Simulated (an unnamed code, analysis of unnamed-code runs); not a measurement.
# KSbO3 (R-3): a line between two O sites for an added hole, part 3 of 3

Question: does an added hole stay on the O atom where it is started in KSbO3 (R-3), and if so, how high is the barrier for a hop to another O site nearby? Model: a cell of 80 host atoms.

unnamed code; plane-wave PAW DFT, PBEsol+U; relaxation of all atoms of a supercell at fixed charge in a uniform background; PAW set soft_1.

So far. Step 3 (The hole on the first site): The largest changes of the moments are 0.86 μB on O28, 0.01 μB on O50 and -0.01 μB on O47. The largest part sits on the chosen site. Step 4 (The hole on the second site): The largest changes of the moments are 0.86 μB on O47, 0.01 μB on O29 and -0.01 μB on O28. The largest part sits on the chosen site.

### 5. Points on the line between the two structures

Level of this step: plane-wave PAW DFT, PBEsol+U; single point of a supercell at fixed charge in a uniform background; PAW set soft_1 (unnamed code).

All atoms move on the straight line between the two relaxed structures, 4.64 amu^1/2 Å long in mass-weighted terms. Each point starts from the state of the point before, once from either end, so that both localised states can be followed; the midpoint is also started with the carrier shared.

A.x0500/input.yaml

```yaml
crystal:
  lattice:
    - [5.41487462, 3.12627935, 12.15210168]
    - [-5.41487462, 3.12627935, 12.15210168]
    - [0.0, -6.2525586, 12.15210171]
  atoms:
    - { symbol: K, position: [0.316464, 0.316139, 0.320567] }
    - { symbol: K, position: [0.180606, 0.183458, 0.179141] }
[... 1 atom line left out ...]
    - { symbol: Sb, position: [0.411722, 0.411799, 0.430495] }
[... 20 atom lines left out ...]
    - { symbol: O, position: [0.225137, 0.520191, 0.416541] }
[... 2 atom lines left out ...]
    - { symbol: O, position: [0.479688, 0.581824, 0.280122], spin: 1.0 }
[... 17 atom lines left out ...]
    - { symbol: O, position: [0.775313, 0.480089, 0.082305] }
    - { symbol: O, position: [0.520762, 0.418455, 0.218724] }
[... 15 atom lines left out ...]
    - { symbol: Sb, position: [0.588728, 0.588479, 0.068352] }
[... 16 atom lines left out ...]
    - { symbol: O, position: [0.582556, 0.780652, 0.977675] }
total_charge: 1
basis:
  ecutwfc: 420
  xc_grid: 2
hamiltonian:
  xc: pbesol
  hubbard:
    sites: [{ species: O, l: p, u_eff: 6.0 }]
    projectors: ortho-atomic
  pseudopotentials: { kind: paw, paw: { folder: soft_1 }, xc_functional: pbe }
kpoints:
  mp_grid: { grid: [1, 1, 1] }
magnetization:
  spin_polarized: true
  initial_magnetization: 1
  spin_locking: { lock_magnetization: hard }
scf:
  occupations: { method: fermi_dirac, width: 0.01 }
  max_iter: 120
  lower_state_search: "off"
output:
  forces: true
  eigenvalues: true
  eigenstates: { localisation: true }
  write_density: true
  write_potential: true
  volumetric_format: npy
checkpoint:
  read: "../A.x0375.run"
  write: "../A.x0500.run"
  compress: false
  write_wavefunctions: true
  write_every: 100000
```

Started as:

```console
$ dft run input.yaml --threads 4 --pin off --max-ram 17899MiB --backend cpu --events-out ev --progress --plain --runs-dir out
```

Numbers of over 12 decimals in the logs are rounded to 6 here.

What it wrote:

```text
[...]
Warning: checkpoint.read: the run can stay near the saved state's solution: 80 site(s) moved relative to the saved geometry (max |Δs| = 2.538e-3 fractional); [...]
[...]
Crystal: 80 atoms, lattice volume = 1234.295 Å³
Basis set: ecut = 420 eV, 24083 PW (Γ), exchange–correlation on 192×192×192 points (8 copies of the dense FFT grid, shifted against one another)
Bands: 416, of which v1, the nominal top of the filled ones, is band 336 counted from 1 (335 counted from 0)
Symmetry: 1 space group operations
[...]
k-points: 1
[...]
Starting moments: Σ|m| = 1 μB on 1 of 80 sites; this step starts from the density that it was given
[...]
iter 1 solved again at ethr=5.24e-6 eV; its pass at ethr=3.10e-3 eV (dr2=3.52e-2 eV) is discarded
[...]
SCF iter  32: F=-153621.992123 eV  HF=-153621.992123 eV  |F-HF|=5.79e-9  |Δ(HF+E_count)|=   9.84e-8  Δρ=1.24e-6 (↑8.15e-7 ↓1.24e-6)  dr2=2.88e-8  dr2_m=2.95e-9  M=1.000 μB ∫|m|=1.088 μB  ethr=7.12e-12  ⟨swp⟩=6.5  Hψ=4983  notcnv=0
SCF 1 converged in 32 iterations: F = -153621.992123 eV  dr2 = 2.88e-8
[...]
SCF converged after 32 iterations
[...]
Magnetization: 1.0000 μB (336.0000 up, 335.0000 down)
Absolute magnetization: 1.0903 μB (∫|ρ↑−ρ↓|, with the PAW one-centre terms)
[...]
Per-site moments (μB) at R_I (Å): [(5.025887770121953e-5, 1.052459), (-4.508240076916392e-6, 1.061506), (-2.1637317911199105e-5, 0.813703), [... 77 left out ...]
Free energy (F): -153621.992123 eV
[...]
Internal energy: -153621.992123 eV  (E = F + TS)
E sigma→0 (E₀):  -153621.992123 eV
Fermi energy:    4.857584 (↑ 5.772329, ↓ 4.854164) eV
[...]
--- Forces (eV/Å), atoms counted from 1 ---
  atom   1  K      0.03314718     0.12208312     0.17180133
  atom   2  K     -0.01608917     0.01107679     0.01847494
  [... 1 atom left out ...]
  atom   4  Sb     1.26472340     0.05851199    -2.79625677
  [... 14 atoms left out ...]
  atom  19  O      0.09514507    -0.30358460     0.15942179
  [... 5 atoms left out ...]
  atom  25  O     -0.28447995    -0.08822299     0.33069071
  [... 2 atoms left out ...]
  atom  28  O     -0.57277014     0.16520010     1.48527865
  atom  29  O     -0.31042213     0.11957148     0.32701282
  [... 16 atoms left out ...]
  atom  46  O     -0.27738863    -0.20487106     0.38703660
  atom  47  O     -0.89173768    -0.06421172     2.23569490
  [... 2 atoms left out ...]
  atom  50  O     -0.25136641     0.18690468     0.36220914
  [... 12 atoms left out ...]
  atom  63  Sb     1.21044996    -0.32125172    -2.73555412
  [... 16 atoms left out ...]
  atom  80  O      0.05913845    -0.21726317     0.16835395
  max |Σ_I F_I| component: 1.41e-4 eV/Å
--- Band table (eV) ---
[...]
Occupation matrices written to <dir>
```

The job ended after 2.4 min (4 threads of Intel Xeon Platinum 8259CL at 2.50GHz (Skylake/Cascade Lake), shared host; peak memory 3.2 GiB).

States next to the filling edge at the first k-point, on the run's own zero (eigenstates.tsv). The participation number counts the atoms that a state is spread over, of 80; bands count from 0.

```csv
spin,band,energy (eV),occupation,participation,largest share on,share
down,329,3.664,1.00,17.2,O6,0.12
down,330,3.714,1.00,15.0,O36,0.13
down,331,3.727,1.00,18.3,O10,0.10
down,332,3.738,1.00,13.3,O40,0.13
down,333,3.748,1.00,14.9,O38,0.14
down,334,3.761,1.00,9.9,O35,0.19
down,335,5.944,0.00,1.4,O28,0.84
down,336,7.830,0.00,37.0,Sb4,0.06
down,337,8.402,0.00,38.9,Sb73,0.04
down,338,9.334,0.00,16.2,Sb4,0.17
down,339,9.387,0.00,17.6,Sb63,0.15
up,330,3.664,1.00,17.3,O6,0.12
up,331,3.713,1.00,15.1,O36,0.13
up,332,3.727,1.00,18.0,O10,0.10
up,333,3.738,1.00,13.3,O40,0.13
up,334,3.748,1.00,14.8,O38,0.14
up,335,3.760,1.00,9.8,O35,0.19
up,336,7.781,0.00,34.7,Sb4,0.07
up,337,8.397,0.00,38.0,Sb73,0.04
up,338,9.268,0.00,15.0,Sb4,0.18
up,339,9.331,0.00,17.2,Sb63,0.16
up,340,9.612,0.00,20.4,Sb53,0.09
```

Under PBEsol+U (6 eV) at the zone centre alone, the highest filled state is spin down, spread over 10 of 80 atoms, and the lowest empty one, 2.18 eV above it, is spin down, spread over 1 of 80 atoms.

The largest moments in the atoms' spheres: O28 0.81, O46 0.01, O50 0.01, O47 0.01, O25 0.00, O29 0.00 μB.

Spin density in the ac plane at fractional y = 0.500, through the centre, with atoms of O within 0.45 Å of it.

Values in e/Å³, 13 rows by 16 columns, each cell a mean:
```
0.00 0.00 0.00 0.00 0.00 0.00 0.00 0.00 0.00 0.00 0.00 0.00 0.00 0.00 0.00 0.00
0.00 0.00 0.00 0.00 0.00 0.00 0.00 0.00 0.00 0.00 0.00 0.00 0.00 0.00 0.00 0.00
0.00 0.00 0.00 0.00 0.00 0.00 0.00 0.00 0.00 0.00 0.00 0.00 0.00 0.00 0.00 0.00
0.00 0.00 0.00 0.00 0.00 0.00 0.00 0.00 0.00 0.00 0.00 0.00 0.00 0.00 0.00 0.00
0.00 0.00 0.00 0.00 0.00 0.00 0.00 0.00 0.00 0.00 0.00 0.00 0.00 0.00 0.00 0.00
0.00 0.00 0.00 0.00 0.00 0.00 0.00 0.00 0.00 0.00 0.00 0.00 0.00 0.00 0.00 0.00
0.00 0.00 0.00 0.00 0.00 0.00 0.00 0.00 0.00 0.00 0.00 0.00 0.00 0.00 0.00 0.00
0.00 0.00 0.00 0.00 0.00 0.00 0.00 0.00 0.00 0.00 0.00 0.00 0.00 0.00 0.00 0.00
0.00 0.00 0.00 0.00 0.00 0.00 0.00 0.01 0.12 0.02 0.00 0.00 0.00 0.00 0.00 0.00
0.00 0.00 0.00 0.00 0.00 0.00 0.00 0.00 0.08 0.07 0.01 0.00 0.00 0.00 0.00 0.00
0.00 0.00 0.00 0.00 0.00 0.00 0.00 0.00 0.00 0.00 0.00 0.00 0.00 0.00 0.00 0.00
0.00 0.00 0.00 0.00 0.00 0.00 0.00 0.00 0.00 0.00 0.00 0.01 0.01 0.00 0.00 0.00
0.00 0.00 0.00 0.00 0.00 0.00 0.00 0.00 0.00 0.00 0.00 0.00 0.00 0.00 0.00 0.00
```
Columns run along a (13.7 Å), rows up along c (13.7 Å). Atoms in or near the plane, at fractional coordinates: O at (0.28, 0.08), O at (0.27, 0.59), O at (0.23, 0.42), O at (0.22, 0.92), O at (0.78, 0.08), O at (0.78, 0.58), O at (0.72, 0.42), O at (0.73, 0.91).

Electrostatic potential energy in the ac plane at fractional y = 0.500, through the centre, with atoms of O within 0.45 Å of it. With pseudopotentials it is smooth inside the atoms' cores, unlike the true potential.

Ten even steps from '0' (-28 eV) to '9' (12 eV), each cell a mean:
```
999999722577667899999999995236776789999
999999940016522468999999997100464235799
999999996213630025899999999841055201478
899999999988875213679999999998788631247
789999999999998765677999999999999986566
888999999999999998888899999999999999888
777899999999999999877788999999999999988
664467999999999999876545789999999999998
874103675579999999998520147756999999999
987410253003899999999852004610169999999
999864457410289999999987534662005999999
999998777875479999999999887788635899999
999999722477667899999999994136776789999
999999950015522468999999997100463235899
999999996202631026789999999841165101478
899999999988875324678999999998888631247
689999999999999876766789999999999986567
888999999999999998888788999999999999888
877899999999999999888888899999999999987
664457999999999999877666789999999999997
874102686579999999998642257756899999999
987410254003899999999863114510169999999
999864357400189999999987533551005999999
999998777875379999999999877777545899999
```
Columns run along a (13.7 Å; values clipped at the 3rd and 97th percentile), rows up along c (13.7 Å). Atoms in or near the plane, at fractional coordinates: O at (0.28, 0.08), O at (0.27, 0.59), O at (0.23, 0.42), O at (0.22, 0.92), O at (0.78, 0.08), O at (0.78, 0.58), O at (0.72, 0.42), O at (0.73, 0.91).

Valence density in the ac plane at fractional y = 0.500, through the centre, with atoms of O within 0.45 Å of it. It is the smooth field of the valence electrons, not physical close to the nuclei.

Ten steps, logarithmic in the rise over the least value, from '0' (0.0 e/Å³) to '9' (6.1 e/Å³), each cell a mean:
```
000013678754444310000000246875444432100
000002479986455432100000126899754554211
210000146887556664431000002589865566543
532000012455444565554310000135654445555
654210000112222334556531000011222223445
444321000000011234444543100000000113344
443321111000000234554433211110000012455
655433333211000023566544323322100001245
455665456764100001245566544566421000023
233566557998521000012345665689974100001
001234445799852100000123454468997410000
000124554456754200000001345544676531000
000013578754444210000001247876445432100
000001479986555432100000136899755554211
210000136887555654321000012588865566543
532100002455444455554210000134554456555
654210000112222233455421000001222223445
454321000000011233334432100000000123344
443321111000000134554332111100000012455
655433233211000023565543323332100001245
455665456654100001345555544566421000123
233566557898521000012345655689964100001
001234545799852100000123454468996310000
000124554457764200000001345544676521000
```
Columns run along a (13.7 Å), rows up along c (13.7 Å). Atoms in or near the plane, at fractional coordinates: O at (0.28, 0.08), O at (0.27, 0.59), O at (0.23, 0.42), O at (0.22, 0.92), O at (0.78, 0.08), O at (0.78, 0.58), O at (0.72, 0.42), O at (0.73, 0.91).

Free energies from the first end:

```csv
started from,fraction,energy (eV),moment change on O28 (μB),on O47 (μB)
first site,0,0.000,0.86,-0.01
first site,0.125,0.037,0.85,-0.01
first site,0.25,0.149,0.84,0.00
first site,0.375,0.337,0.83,0.00
first site,0.5,0.597,0.81,0.01
first site,0.625,0.390,0.28,0.69
second site,0.875,0.037,-0.01,0.85
second site,0.75,0.149,0.00,0.84
second site,0.625,0.337,0.00,0.83
second site,0.5,0.597,0.01,0.81
second site,0.375,0.390,0.69,0.28
shared,0.5,0.440,0.51,0.51
second site,1,0.000,-0.01,0.86
```

### 6. Summary of results

| Quantity | Value |
| --- | --- |
| barrier forward | 0.44 eV |
| barrier backward | 0.44 eV |
| distance of the two sites without the carrier | 2.45 Å |
| carrier at the midpoint | shared |

On this line the hole must cross 0.44 eV to hop 2.45 Å; both ends have the same energy within 0.005 eV. At the midpoint the lowest state found shares the carrier between both sites and lies 0.16 eV under a state that keeps it on one, a rough sign of the coupling between the sites. With an assumed attempt frequency of 1e13 per second the rate at 300 K would be 4e+05 per second for this barrier, if every crossing succeeded. A straight line need not be the lowest path, so the true barrier at this U can be lower, or higher if the ends can still break their symmetry. No run compares the localised hole with one spread in the band, so its binding is unknown and the barrier may exceed it. The program's search for lower electronic states was switched off in all runs, so that each state is followed; none is shown to be the lowest at its structure. No image-charge correction is applied; it nearly cancels along the line while the charge stays localised. Limits: sampling at the zone centre alone can move energies of charged and open-shell states by tenths of an eV or more in cells of this size; gap and trapping depend on the U chosen (O p 6.0 eV); spin–orbit coupling, which can matter with heavy atoms, is left out.

[Logs are printed without paths, hosts, clocks, repeated set-up lines and the standing remarks that a program may print on its own settings, such as how far it seeks lower states.]

[Hosts, paths, dates, database ids (printed as entryN), source tags and the programs' standing remarks are cut or masked in the printed files.]
